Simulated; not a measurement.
# BaTiO3 (Barioperovskite): the gap up the ladder of methods

What gap does each level of theory give for BaTiO3 (Barioperovskite), and in what time?

Calculated with an electronic-structure code; density functionals, hybrids and G0W0, plane waves, PAW.

## 1. The starting structure

Symmetry: Amm2, No. 38, orthorhombic system. Conventional cell: a = 3.986 Å, b = 5.674 Å, c = 5.690 Å, α = 90.00°, β = 90.00°, γ = 90.00°. Nearest to Ba lie 12 O at 2.77 to 2.92 Å. Nearest to Ti lie 6 O at 1.93 to 2.09 Å. Nearest to O lie 2 Ti at 2.00 Å and 4 Ba at 2.77 to 2.92 Å. Nearest to O lie 2 Ti at 1.93 to 2.09 Å and 4 Ba at 2.81 to 2.84 Å. Farther neighbours and most contacts between anions are not listed.

The cell and positions come from the Crystallography Open Database and are kept as given unless a step says otherwise. Spin-orbit coupling is left out unless a step names it. The default PAW set here is soft_2. Its files were made with PBE.

## 2. LDA on the 6×6×6 mesh

Levels along a band path and on the mesh show where this functional puts the band edges.

This step: DFT, LDA, plane waves, PAW.

input.yaml

```yaml
crystal:
  lattice:
    - [3.9855, 0.0, 0.0]
    - [0.0, 2.8369, 2.84515]
    - [0.0, -2.8369, 2.84515]
  atoms:
    - { symbol: Ba, position: [0.0, 0.0, 0.0] }
    - { symbol: Ti, position: [0.5, 0.5124, 0.5124] }
    - { symbol: O, position: [0.0, 0.4874, 0.4874] }
    - { symbol: O, position: [0.5, 0.50524, 0.99184] }
    - { symbol: O, position: [0.5, 0.99184, 0.50524] }
kpoints:
  mp_grid: { grid: [6, 6, 6] }
  band_path:
    path:
      - [[0.0, 0.0, 0.0], [0.0, 0.5, 0.5], [0.0, 0.50144773, 0.49855227]]
      - [[0.0, 0.49855227, -0.49855227], [0.0, 0.0, 0.0], [0.5, 0.0, 0.0], [0.5, 0.49855227, -0.49855227]]
      - [[0.5, 0.50144773, 0.49855227], [0.5, 0.5, 0.5], [0.0, 0.5, 0.5]]
      - [[0.0, 0.0, 0.0], [0.0, 0.5, 0.0], [0.5, 0.5, 0.0], [0.5, 0.0, 0.0], [0.5, 0.5, 0.5]]
    npoints: 10
hamiltonian:
  xc: lda
scf:
  occupations: { method: fermi_dirac, width: 0.02 }
  n_extra_bands: 5
output:
  eigenvalues: true
  write_density: true
  write_potential: true
  elf: true
  volumetric_format: npy
```

Run with:

```console
$ dft run input.yaml --threads 3 --pin off --max-ram 92160MiB --backend cuda --events-out ev --progress --plain --runs-dir out --devices 1 --max-vram 13GiB
```

Numbers of over 12 decimals in the logs are rounded to 6 here.

The log of the run:

```text
scf.n_extra_bands = 5 over 20 filled bands (N_el = 40.0): the run solves 25 bands
GPUs: using 1 of 1 available (devices: 1).
Engine: dft, x86_64-unknown-linux-gnu
Pseudopotentials: kind: paw
Pseudopotential: Ba, paw, valence charge 10, recommended cutoff 420 eV (normal), Ba.paw
Pseudopotential: Ti, paw, valence charge 12, recommended cutoff 420 eV (normal), Ti.paw
Pseudopotential: O, paw, valence charge 6, recommended cutoff 420 eV (normal), O.paw
Functional definition: SPW92
  exchange = slater_x
  correlation = pw_c
device memory: the entry about to start is reckoned to put 1.8 GiB on a device that reports 71.0 GiB free (of which the cap on the GPU budget leaves the run 13.0 GiB)
GPU FFT provider: cuFFT
GPU libraries: cuBLAS 13.8.2, cuFFT 12.4.0, cuSOLVER 12.3.4
Crystal: 5 atoms, lattice volume = 64.337 Å³
Basis set: ecut = 420 eV, 1249 PW (Γ)
Bands: 25, of which v1, the nominal top of the filled ones, is band 20 counted from 1 (19 counted from 0)
Symmetry: 4 space group operations
Space group: Amm2 (ITA 38), of the structure as read, at distance tolerance 4.0e-5 Å
k-points: 52 of 216 (time reversal used)
Non-local potential: Ba, projectors of the file, l = 0: 3, l = 1: 2, l = 2: 2, l = 3: 2
Non-local potential: Ti, projectors of the file, l = 0: 3, l = 1: 2, l = 2: 3, l = 3: 1
Non-local potential: O, projectors of the file, l = 0: 2, l = 1: 2, l = 2: 1
PAW form: soft (Blöchl's): semilocal exchange-correlation on the pseudo side does not see the compensation charge
PAW frozen core: Ba, regenerated for the run's functional, and the local potential with it (the file was generated under x = pbe(κ = 0.804, μ = 0.219515), c = pbe(β = 0.066725))
PAW frozen core: Ti, regenerated for the run's functional, and the local potential with it (the file was generated under x = pbe(κ = 0.804, μ = 0.219515), c = pbe(β = 0.066725))
PAW frozen core: O, regenerated for the run's functional, and the local potential with it (the file was generated under x = pbe(κ = 0.804, μ = 0.219515), c = pbe(β = 0.066725))
PAW one-centre angular grid: Ba, 194 points (default); XC on 64 Gauss nodes
PAW one-centre angular grid: Ti, 590 points (default); XC on 64 Gauss nodes
PAW one-centre angular grid: O, 110 points (default); XC on 64 Gauss nodes
Initial density: superposition of atomic densities (neutral atoms: chi_scale 0, normalization atom), corrected by the library's trained network
Initial wavefunctions: pseudopotential atomic-orbital guess
GPU buffer pool allocated for 19683 grid points (all kernels)
GPU transforms: local potential and band sums: pruned to the plane-wave sphere, on 27×27×27
Functional: x = slater, c = lda
SCF iter   1: F=—  HF=-9904.445636 eV  |F-HF|=—  |Δ(HF+E_count)|=         —  Δρ=1.93e-2  dr2=2.36e-1  ethr=1.77e-3  ⟨swp⟩=6.6  Hψ=6610  notcnv=0
preconditioner: auto → Resta (q_TF=auto, 2.521 Å⁻¹)  ε∞=6.0  [insulator: Δε(μ)=1.571 eV  Ē_g=11.721 eV  σ=0.020 eV  W_gap=1.00  n_scr=18 (ndim 8)  ℏωp=26.2 eV  f_vac=0.000  D(μ)=0.00/eV (n_scr^D=0)  ε∞_Penn≈6.0]
SCF iter   2: F=—  HF=-9904.403741 eV  |F-HF|=—  |Δ(HF+E_count)|=   4.19e-2  Δρ=6.09e-3  dr2=2.99e-2  ethr=5.90e-4  ⟨swp⟩=2.8  Hψ=2506  notcnv=0  defer=51
SCF iter   3: F=—  HF=-9904.399439 eV  |F-HF|=—  |Δ(HF+E_count)|=   4.30e-3  Δρ=2.15e-3  dr2=3.92e-3  ethr=7.48e-5  ⟨swp⟩=2.0  Hψ=1839  notcnv=0  defer=52
SCF iter   4: F=—  HF=-9904.398741 eV  |F-HF|=—  |Δ(HF+E_count)|=   6.98e-4  Δρ=1.91e-4  dr2=3.59e-5  ethr=9.79e-6  ⟨swp⟩=2.0  Hψ=2256  notcnv=0  defer=52
SCF iter   5: F=—  HF=-9904.398707 eV  |F-HF|=—  |Δ(HF+E_count)|=   3.43e-5  Δρ=3.16e-5  dr2=7.33e-7  ethr=8.96e-8  ⟨swp⟩=2.4  Hψ=2159  notcnv=0  defer=52
SCF iter   6: F=-9904.398706 eV  HF=-9904.398707 eV  |F-HF|=1.06e-8  |Δ(HF+E_count)|=   2.30e-7  Δρ=6.61e-6  dr2=2.53e-8  ethr=2.50e-10  ⟨swp⟩=8.4  Hψ=5233  notcnv=0
SCF 1 converged in 6 iterations: F = -9904.398706 eV  dr2 = 2.53e-8
[...]
device memory: the entry about to start is reckoned to put 2.2 GiB on a device that reports 74.0 GiB free (of which the cap on the GPU budget leaves the run 13.0 GiB)
NSCF: frozen V_eff on 114 k-points, pencils in batches of 32, up to order 112
SCF converged after 6 iterations
Free energy (F): -9904.398706 eV
Harris-Foulkes:  -9904.398707 eV  (|F-HF|=1.06e-8)
Internal energy: -9904.398706 eV  (E = F + TS)
E sigma→0 (E₀):  -9904.398706 eV
Fermi energy:    10.800626 eV
--- Per-component energies (eV) ---
  E_band       = -151.865174
  E_kinetic    = 964.489160
  E_local      = -2107.464345  (includes V_loc(G=0)·N_el)
  E_nonlocal   = 215.994807
  E_hartree    = 816.240515
  E_xc         = -484.726582
  E_vxc        = -541.949364  (∫ρ·V_xc dr)
  E_paw        = -6494.582077  (= ΣΔE_a)
  E_vpaw       = -315.423392  (= ΣTr[D̂ρ^β])
  E_aug_tail   = 0.007514  (compensation charges beyond the density's cutoff)
  E_ewald      = -2815.256928
  E_core_change = 0.899230  (= ΣΔE_core)
  E_smearing   = -0.000000  (= −TS)
  E_closure    = -0.000000  (closes the sum)
  Σ components = -9904.398706   (vs F -9904.398706, Δ=0.00e0)
--- Band table (eV; the first three rows and the last of 52) ---
  k-point 0: bands = [... 16 lower, 8.7470, 9.5542, 9.6641, 9.7099, 11.6994, 11.7627, 11.9265, 13.9824, ... 1 higher]
  k-point 1: bands = [... 16 lower, 8.5896, 9.0924, 9.4158, 9.5392, 11.8207, 12.2277, 12.3012, 14.0171, ... 1 higher]
  k-point 2: bands = [... 16 lower, 8.2374, 8.3343, 9.1860, 9.2777, 11.8942, 13.0398, 13.0824, 14.0166, ... 1 higher]
  k-point 51: bands = [... 16 lower, 7.5371, 9.8249, 9.8637, 9.8739, 14.0569, 14.0985, 14.1100, 16.5348, ... 1 higher]
```

Run time: 5.7 s. Hardware: 1 × NVIDIA H100 80GB HBM3 (shared by 6 runs) with 3 threads of AMD EPYC 7R13 (Zen 3), shared host; peak memory 0.94 GiB.

Reading the cycles: dr2 is the Hartree energy of the density residual (eV), the measure of convergence; HF is the Harris–Foulkes estimate of the energy, which meets the free energy F at convergence.

This step gave:

```
filled bands         : 20
gap                  : 1.826 eV
valence top at       : T
conduction bottom at : Γ
least direct gap     : 1.989 eV
```

Over mesh and path the gap is 1.826 eV, from k = (0.500, 0.500, 0.500) to k = Γ. The least direct gap found is 1.989 eV, at k = Γ.

## 3. LDA+SOC on the 6×6×6 mesh

This run has two-component orbitals with spin-orbit coupling.

This step: DFT, LDA with spin-orbit coupling, plane waves, PAW.

input.yaml, the sections that differ from step 2:

```yaml
kpoints:
  mp_grid: { grid: [6, 6, 6] }
  band_path:
    path:
      - [0.0, 0.0, 0.0]
      - [0.0, 0.5, 0.5]
      - [0.5, 0.0, 0.0]
      - [0.5, 0.49855227, -0.49855227]
      - [0.5, 0.50144773, 0.49855227]
    npoints: 1
scf:
  occupations: { method: fixed }
  n_extra_bands: 10
magnetization:
  noncollinear: true
  spin_orbit: true
# crystal, hamiltonian, output: as in step 2
```

The log of the run:

```text
[...]
GPUs: using 1 of 1 available (devices: 1).
[...]
non-collinear run that drives no moment, with spin-orbit: no starting moment large enough to seed its density (crystal.atoms[].spin), no starting occupations that ask for one, no magnetisation constraint and no magnetic field, so the semilocal B_xc is pinned to zero
[...]
GPU FFT provider: cuFFT
GPU libraries: cuBLAS 13.8.2, cuFFT 12.4.0, cuSOLVER 12.3.4
Crystal: 5 atoms, lattice volume = 64.337 Å³
Basis set: ecut = 420 eV, 1249 PW (Γ)
Bands: 50, of which v1, the nominal top of the filled ones, is band 40 counted from 1 (39 counted from 0)
Symmetry: 4 space group operations + 4 with time reversal
[...]
k-points: 52 of 216 (time reversal used)
Projection manifold: j_resolved (fully-relativistic pseudo-atomic orbitals)
[...]
GPU buffer pool allocated for 19683 grid points (all kernels)
[...]
Absolute magnetization: 0.0000 μB (∫|m|)
  site 0: m = (+0.0000, +0.0000, +0.0000) μB, |m| = 0.0000 μB  (R = 1.14 Å)
  site 1: m = (+0.0000, +0.0000, +0.0000) μB, |m| = 0.0000 μB  (R = 0.79 Å)
  site 2: m = (+0.0000, +0.0000, +0.0000) μB, |m| = 0.0000 μB  (R = 0.82 Å)
  site 3: m = (+0.0000, +0.0000, +0.0000) μB, |m| = 0.0000 μB  (R = 0.79 Å)
  site 4: m = (+0.0000, +0.0000, +0.0000) μB, |m| = 0.0000 μB  (R = 0.79 Å)
Free energy (F): -9909.056044 eV
[...]
Internal energy: -9909.056044 eV  (E = F + TS)
E sigma→0 (E₀):  -9909.056044 eV
Fermi energy:    9.875604 eV
[...]
--- Band table (eV; the first three rows and the last of 52) ---
  k-point 0: bands = [... 36 lower, 9.6709, 9.6709, 9.7425, 9.7425, 11.6968, 11.6968, 11.7625, 11.7625, ... 6 higher]
  k-point 1: bands = [... 36 lower, 9.4065, 9.4164, 9.5461, 9.5616, 11.8184, 11.8206, 12.2222, 12.2288, ... 6 higher]
  k-point 2: bands = [... 36 lower, 9.1790, 9.1801, 9.2823, 9.2853, 11.8930, 11.8936, 13.0336, 13.0383, ... 6 higher]
  k-point 51: bands = [... 36 lower, 9.8612, 9.8612, 9.8756, 9.8756, 14.0558, 14.0558, 14.0971, 14.0971, ... 6 higher]
[key lines of the parts left out:]
SCF converged after 9 iterations
Magnetization: |M| = 0.0000 μB,  M = (+0.0000, +0.0000, +0.0000) μB
```

It took 8 s on 1 × NVIDIA H100 80GB HBM3 (shared by 6 runs) with 3 threads; peak memory 1.1 GiB.

Numbers from this step:

* gap: 1.821 eV
* valence top at: A_0
* conduction bottom at: Γ
* least direct gap: 1.954 eV

Over mesh and listed points the gap is 1.821 eV, from k = (0.500, 0.499, -0.499) to k = Γ. The least direct gap found is 1.954 eV, at k = Γ. LDA+SOC against LDA: 1.821 − 1.826 = −0.005 eV, with the same mesh, set of files (read in its fully relativistic form for the spin-orbit run) and cutoff, and both edges at the same k points. The spin-orbit run sees mesh and listed points alone, so its gap is an upper bound: the coupling can move an edge off these points, the more so as this crystal has no centre of inversion, and the change over the zone, its sign included where it is small, is not known.

## 4. r2SCAN on the 6×6×6 mesh

r2SCAN is a meta-GGA: it depends on the kinetic-energy density as well as on the density and its gradient.

This step: DFT, r2SCAN, plane waves, PAW.

input.yaml: that of step 3 with these lines changed.

```diff
@@ -22,14 +22,7 @@
 hamiltonian:
-  xc: lda
+  xc: r2scan
 scf:
   occupations: { method: fixed }
-  n_extra_bands: 10
-magnetization:
-  noncollinear: true
-  spin_orbit: true
+  n_extra_bands: 5
 output:
   eigenvalues: true
-  write_density: true
-  write_potential: true
-  elf: true
-  volumetric_format: npy
```

The log of the run:

```text
[...]
GPUs: using 1 of 1 available (devices: 1).
[...]
GPU FFT provider: cuFFT
GPU libraries: cuBLAS 13.8.2, cuFFT 12.4.0, cuSOLVER 12.3.4
Crystal: 5 atoms, lattice volume = 64.337 Å³
Basis set: ecut = 500 eV, 1639 PW (Γ), exchange–correlation on 120×120×120 points (64 copies of the dense FFT grid, shifted against one another)
[...]
--- Band table (eV; the first three rows and the last of 52) ---
  k-point 0: bands = [... 16 lower, 8.8051, 9.6333, 9.7218, 9.7648, 12.2071, 12.2643, 12.4136, 14.3110, ... 1 higher]
  k-point 1: bands = [... 16 lower, 8.6644, 9.1638, 9.4917, 9.5988, 12.3179, 12.6993, 12.7684, 14.3417, ... 1 higher]
  k-point 2: bands = [... 16 lower, 8.3388, 8.4351, 9.2506, 9.3290, 12.3859, 13.4793, 13.5208, 14.3412, ... 1 higher]
  k-point 51: bands = [... 16 lower, 7.5938, 9.8946, 9.9341, 9.9449, 14.4874, 14.5287, 14.5418, 17.2958, ... 1 higher]
[key lines of the parts left out:]
SCF converged after 8 iterations
Free energy (F): -10183.795324 eV
Fermi energy:    9.944863 eV
```

Elapsed: 7.9 s, on 1 × NVIDIA H100 80GB HBM3 (shared by 6 runs) with 3 threads; peak memory 0.96 GiB.

Numbers from this step:

```yaml
gap: 2.262 eV
valence_top_at: k = (-0.500, -0.500, -0.500)
conduction_bottom_at: Γ
least_direct_gap: 2.442 eV
```

Over mesh and listed points the gap is 2.262 eV, from k = (-0.500, -0.500, -0.500) to k = Γ. The least direct gap found is 2.442 eV, at k = Γ. r2SCAN against LDA: 2.262 − 1.826 = +0.436 eV. The runs also differ in plane-wave cutoff (420 eV and 500 eV), so how much of this comes from the functional alone is not known.

## 5. HSE06 on the 4×4×4 mesh

HSE06 mixes in a quarter of exact exchange at short range.

This step: DFT, HSE06, plane waves, PAW.

input.yaml: that of step 4 with these lines changed.

```diff
@@ -12,3 +12,3 @@
 kpoints:
-  mp_grid: { grid: [6, 6, 6] }
+  mp_grid: { grid: [4, 4, 4] }
   band_path:
@@ -22,3 +22,3 @@
 hamiltonian:
-  xc: r2scan
+  xc: hse06
 scf:
```

The log of the run:

```text
[...]
GPUs: using 1 of 1 available (devices: 1).
[...]
davidson cushion auto → on  (no smearing: the cushion is to keep the highest requested band from converging to the state above it; pin scf.eigensolver.cushion to override)
[...]
GPU FFT provider: cuFFT
GPU libraries: cuBLAS 13.8.2, cuFFT 12.4.0, cuSOLVER 12.3.4
Crystal: 5 atoms, lattice volume = 64.337 Å³
Basis set: ecut = 420 eV, 1249 PW (Γ)
[...]
Fermi energy:    9.237404 eV
[...]
--- Band table (eV; the first three rows and the last of 21) ---
  k-point 0: bands = [... 16 lower, 8.0438, 8.9483, 9.0298, 9.0749, 12.5471, 12.6069, 12.7546, 14.6780, ... 1 higher]
  k-point 1: bands = [... 16 lower, 7.7382, 7.9556, 8.6554, 8.7448, 12.7090, 13.5323, 13.5893, 14.7159, ... 1 higher]
  k-point 2: bands = [... 16 lower, 7.3152, 7.5094, 8.4058, 8.4724, 12.7837, 14.3928, 14.4225, 14.7127, ... 1 higher]
  k-point 20: bands = [... 16 lower, 6.7758, 9.1849, 9.2241, 9.2374, 15.1285, 15.1815, 15.1967, 17.5381, ... 1 higher]
[key lines of the parts left out:]
Free energy (F): -10163.439218 eV
```

Elapsed: 22 s, on 1 × NVIDIA H100 80GB HBM3 (shared by 6 runs) with 3 threads; peak memory 1.2 GiB.

This step gave:

```
gap                     : 3.310 eV
valence top at          : A_0
conduction bottom at    : Γ
least direct gap        : 3.472 eV
exact-exchange fraction : 0.25
```

Over mesh and listed points the gap is 3.310 eV, from k = (0.500, 0.499, -0.499) to k = Γ. The least direct gap found is 3.472 eV, at k = Γ. HSE06 against LDA: 3.310 − 1.826 = +1.484 eV. The runs also differ in mesh (6×6×6 and 4×4×4), so how much of this comes from the functional alone is not known.

## 6. PBE0 on the 4×4×4 mesh

PBE0 mixes in a quarter of exact exchange at all distances.

This step: DFT, PBE0, plane waves, PAW.

input.yaml: that of step 5 with these lines changed.

```diff
@@ -22,3 +22,3 @@
 hamiltonian:
-  xc: hse06
+  xc: pbe0
 scf:
```

The log of the run:

```text
[...]
GPUs: using 1 of 1 available (devices: 1).
[...]
GPU FFT provider: cuFFT
GPU libraries: cuBLAS 13.8.2, cuFFT 12.4.0, cuSOLVER 12.3.4
Crystal: 5 atoms, lattice volume = 64.337 Å³
Basis set: ecut = 420 eV, 1249 PW (Γ)
Bands: 25, of which v1, the nominal top of the filled ones, is band 20 counted from 1 (19 counted from 0)
Symmetry: 4 space group operations
[...]
k-points: 21 of 64 (time reversal used)
[...]
Fermi energy:    8.846330 eV
[...]
--- Band table (eV; the first three rows and the last of 21) ---
  k-point 0: bands = [... 16 lower, 7.6617, 8.5694, 8.6513, 8.6970, 12.9018, 12.9626, 13.1119, 15.0416, ... 1 higher]
  k-point 1: bands = [... 16 lower, 7.3438, 7.5589, 8.2729, 8.3631, 13.0658, 13.9040, 13.9619, 15.0804, ... 1 higher]
  k-point 2: bands = [... 16 lower, 6.9112, 7.1041, 8.0220, 8.0895, 13.1411, 14.7779, 14.8080, 15.0773, ... 1 higher]
  k-point 20: bands = [... 16 lower, 6.3755, 8.7934, 8.8333, 8.8463, 15.5183, 15.5719, 15.5872, 17.9081, ... 1 higher]
[key lines of the parts left out:]
Free energy (F): -10162.923369 eV
```

Run time: 12 s. Hardware: 1 × NVIDIA H100 80GB HBM3 (shared by 6 runs) with 3 threads; peak memory 1.2 GiB; 16 s of CPU time.

This step gave:

```yaml
gap: 4.055 eV
valence_top_at: A_0
conduction_bottom_at: Γ
least_direct_gap: 4.205 eV
exact_exchange_fraction: 0.25
```

Over mesh and listed points the gap is 4.055 eV, from k = (0.500, 0.499, -0.499) to k = Γ. The least direct gap found is 4.205 eV, at k = Γ. PBE0 against HSE06: 4.055 − 3.310 = +0.745 eV, with the same mesh, files and cutoff, and both edges at the same k points.

## 7. G0W0@LDA, 4×4×4 mesh, 509 empty bands, screening to 230 eV

G0W0 replaces the xc potential by a self-energy built once from the orbitals of the start. Levels are corrected in the window of bands that the input names, at points of the mesh.

This step: G0W0 on LDA, plane waves, PAW.

input.yaml

```yaml
crystal:
  lattice:
    - [3.9855, 0.0, 0.0]
    - [0.0, 2.8369, 2.84515]
    - [0.0, -2.8369, 2.84515]
  atoms:
    - { symbol: Ba, position: [0.0, 0.0, 0.0] }
    - { symbol: Ti, position: [0.5, 0.5124, 0.5124] }
    - { symbol: O, position: [0.0, 0.4874, 0.4874] }
    - { symbol: O, position: [0.5, 0.50524, 0.99184] }
    - { symbol: O, position: [0.5, 0.99184, 0.50524] }
kpoints:
  mp_grid: { grid: [4, 4, 4] }
hamiltonian:
  xc: lda
scf:
  occupations: { method: fixed }
gw:
  n_empty_bands: 509
  ecut_chi: 230.0
  qp_bands: [v2, c2]
  qp_kpoints: band_edges
  screening: { model: contour_deformation }
```

The log of the run:

```text
GPUs: using 1 of 1 available (devices: 1).
[...]
GPU FFT provider: cuFFT
GPU libraries: cuBLAS 13.8.2, cuFFT 12.4.0, cuSOLVER 12.3.4
Crystal: 5 atoms, lattice volume = 64.337 Å³
Basis set: ecut = 420 eV, 1249 PW (Γ)
Bands: 25, of which v1, the nominal top of the filled ones, is band 20 counted from 1 (19 counted from 0)
Symmetry: 4 space group operations
[...]
k-points: 21 of 64 (time reversal used)
[...]
1    22     12.6419   -14.0416    -6.7362   -21.9581  0.7077    13.8600    13.8223  root
[...]
20    19      9.8648   -25.7593     4.4451   -20.8941  0.7067     9.4407     9.4447  root
    20    20      9.8753   -25.7542     4.4373   -20.8989  0.7066     9.4534     9.4573  root
    20    21     14.0510   -14.6758    -8.0145   -23.8535  0.6627    15.2728    15.2142  root
    20    22     14.0927   -14.7025    -8.0927   -23.9588  0.6598    15.3164    15.2562  root
[key lines of the parts left out:]
SCF converged after 8 iterations
Free energy (F): -9904.388729 eV
Fermi energy:    9.875320 eV
```

Run time: 55 s. Hardware: 1 × NVIDIA H100 80GB HBM3 (shared by 6 runs) with 3 threads; peak memory 2.1 GiB.

This step gave:

* bands summed: 529
* RPA ε∞ on this mesh (eigenvalues): 6.481, 6.547, 6.608
* plane waves in the screening matrix: 485
* G0W0 gap over the corrected points: 3.471 eV
* k of the valence top: -0.5, -0.5, -0.5
* k of the conduction bottom: 0, 0, 0
* starting gap on the mesh: 1.817 eV
* Z at the valence top: 0.7066
* Z at the conduction bottom: 0.7301
* least direct G0W0 gap over the corrected points: 3.646 eV

Over 15 of 21 irreducible mesh points the G0W0 gap is 3.471 eV, from k = (-0.500, -0.500, -0.500) to k = Γ. The LDA gap of this run on the mesh is 1.817 eV. The two states that bound the G0W0 gap lie that far apart at the start, so the correction of the gap is 3.471 − 1.817 = +1.654 eV.

(Part 1 of 2 ends here.)

[Paths, hosts, dates, memory and timing lines, banners, echoed tables and standing remarks are left out of the program output.]

[Logs are printed without paths, hosts, clocks, repeated set-up lines and the standing remarks that a program may print on its own settings, such as how far it seeks lower states.]

[Runs of the session that timed out or met a known fault of the program may be left out.]

[Cells called generated may have been cut or substituted from an entry of the Crystallography Open Database or the Materials Project.]

[Hosts, paths, dates, database ids (printed as entryN), source tags and the programs' standing remarks are cut or masked in the printed files.]

[Where an RPA ε∞ is given, it is that of the G0W0 mesh and is not shown converged in it. Names of k-points follow the symmetry that the program found, which can be lower than the space group named. Band edges on a path are those of the sampled points; other points can move an edge, and change direct to indirect where valleys lie close.]

[Hybrid gaps are those of their k-mesh and are not shown converged in it.]
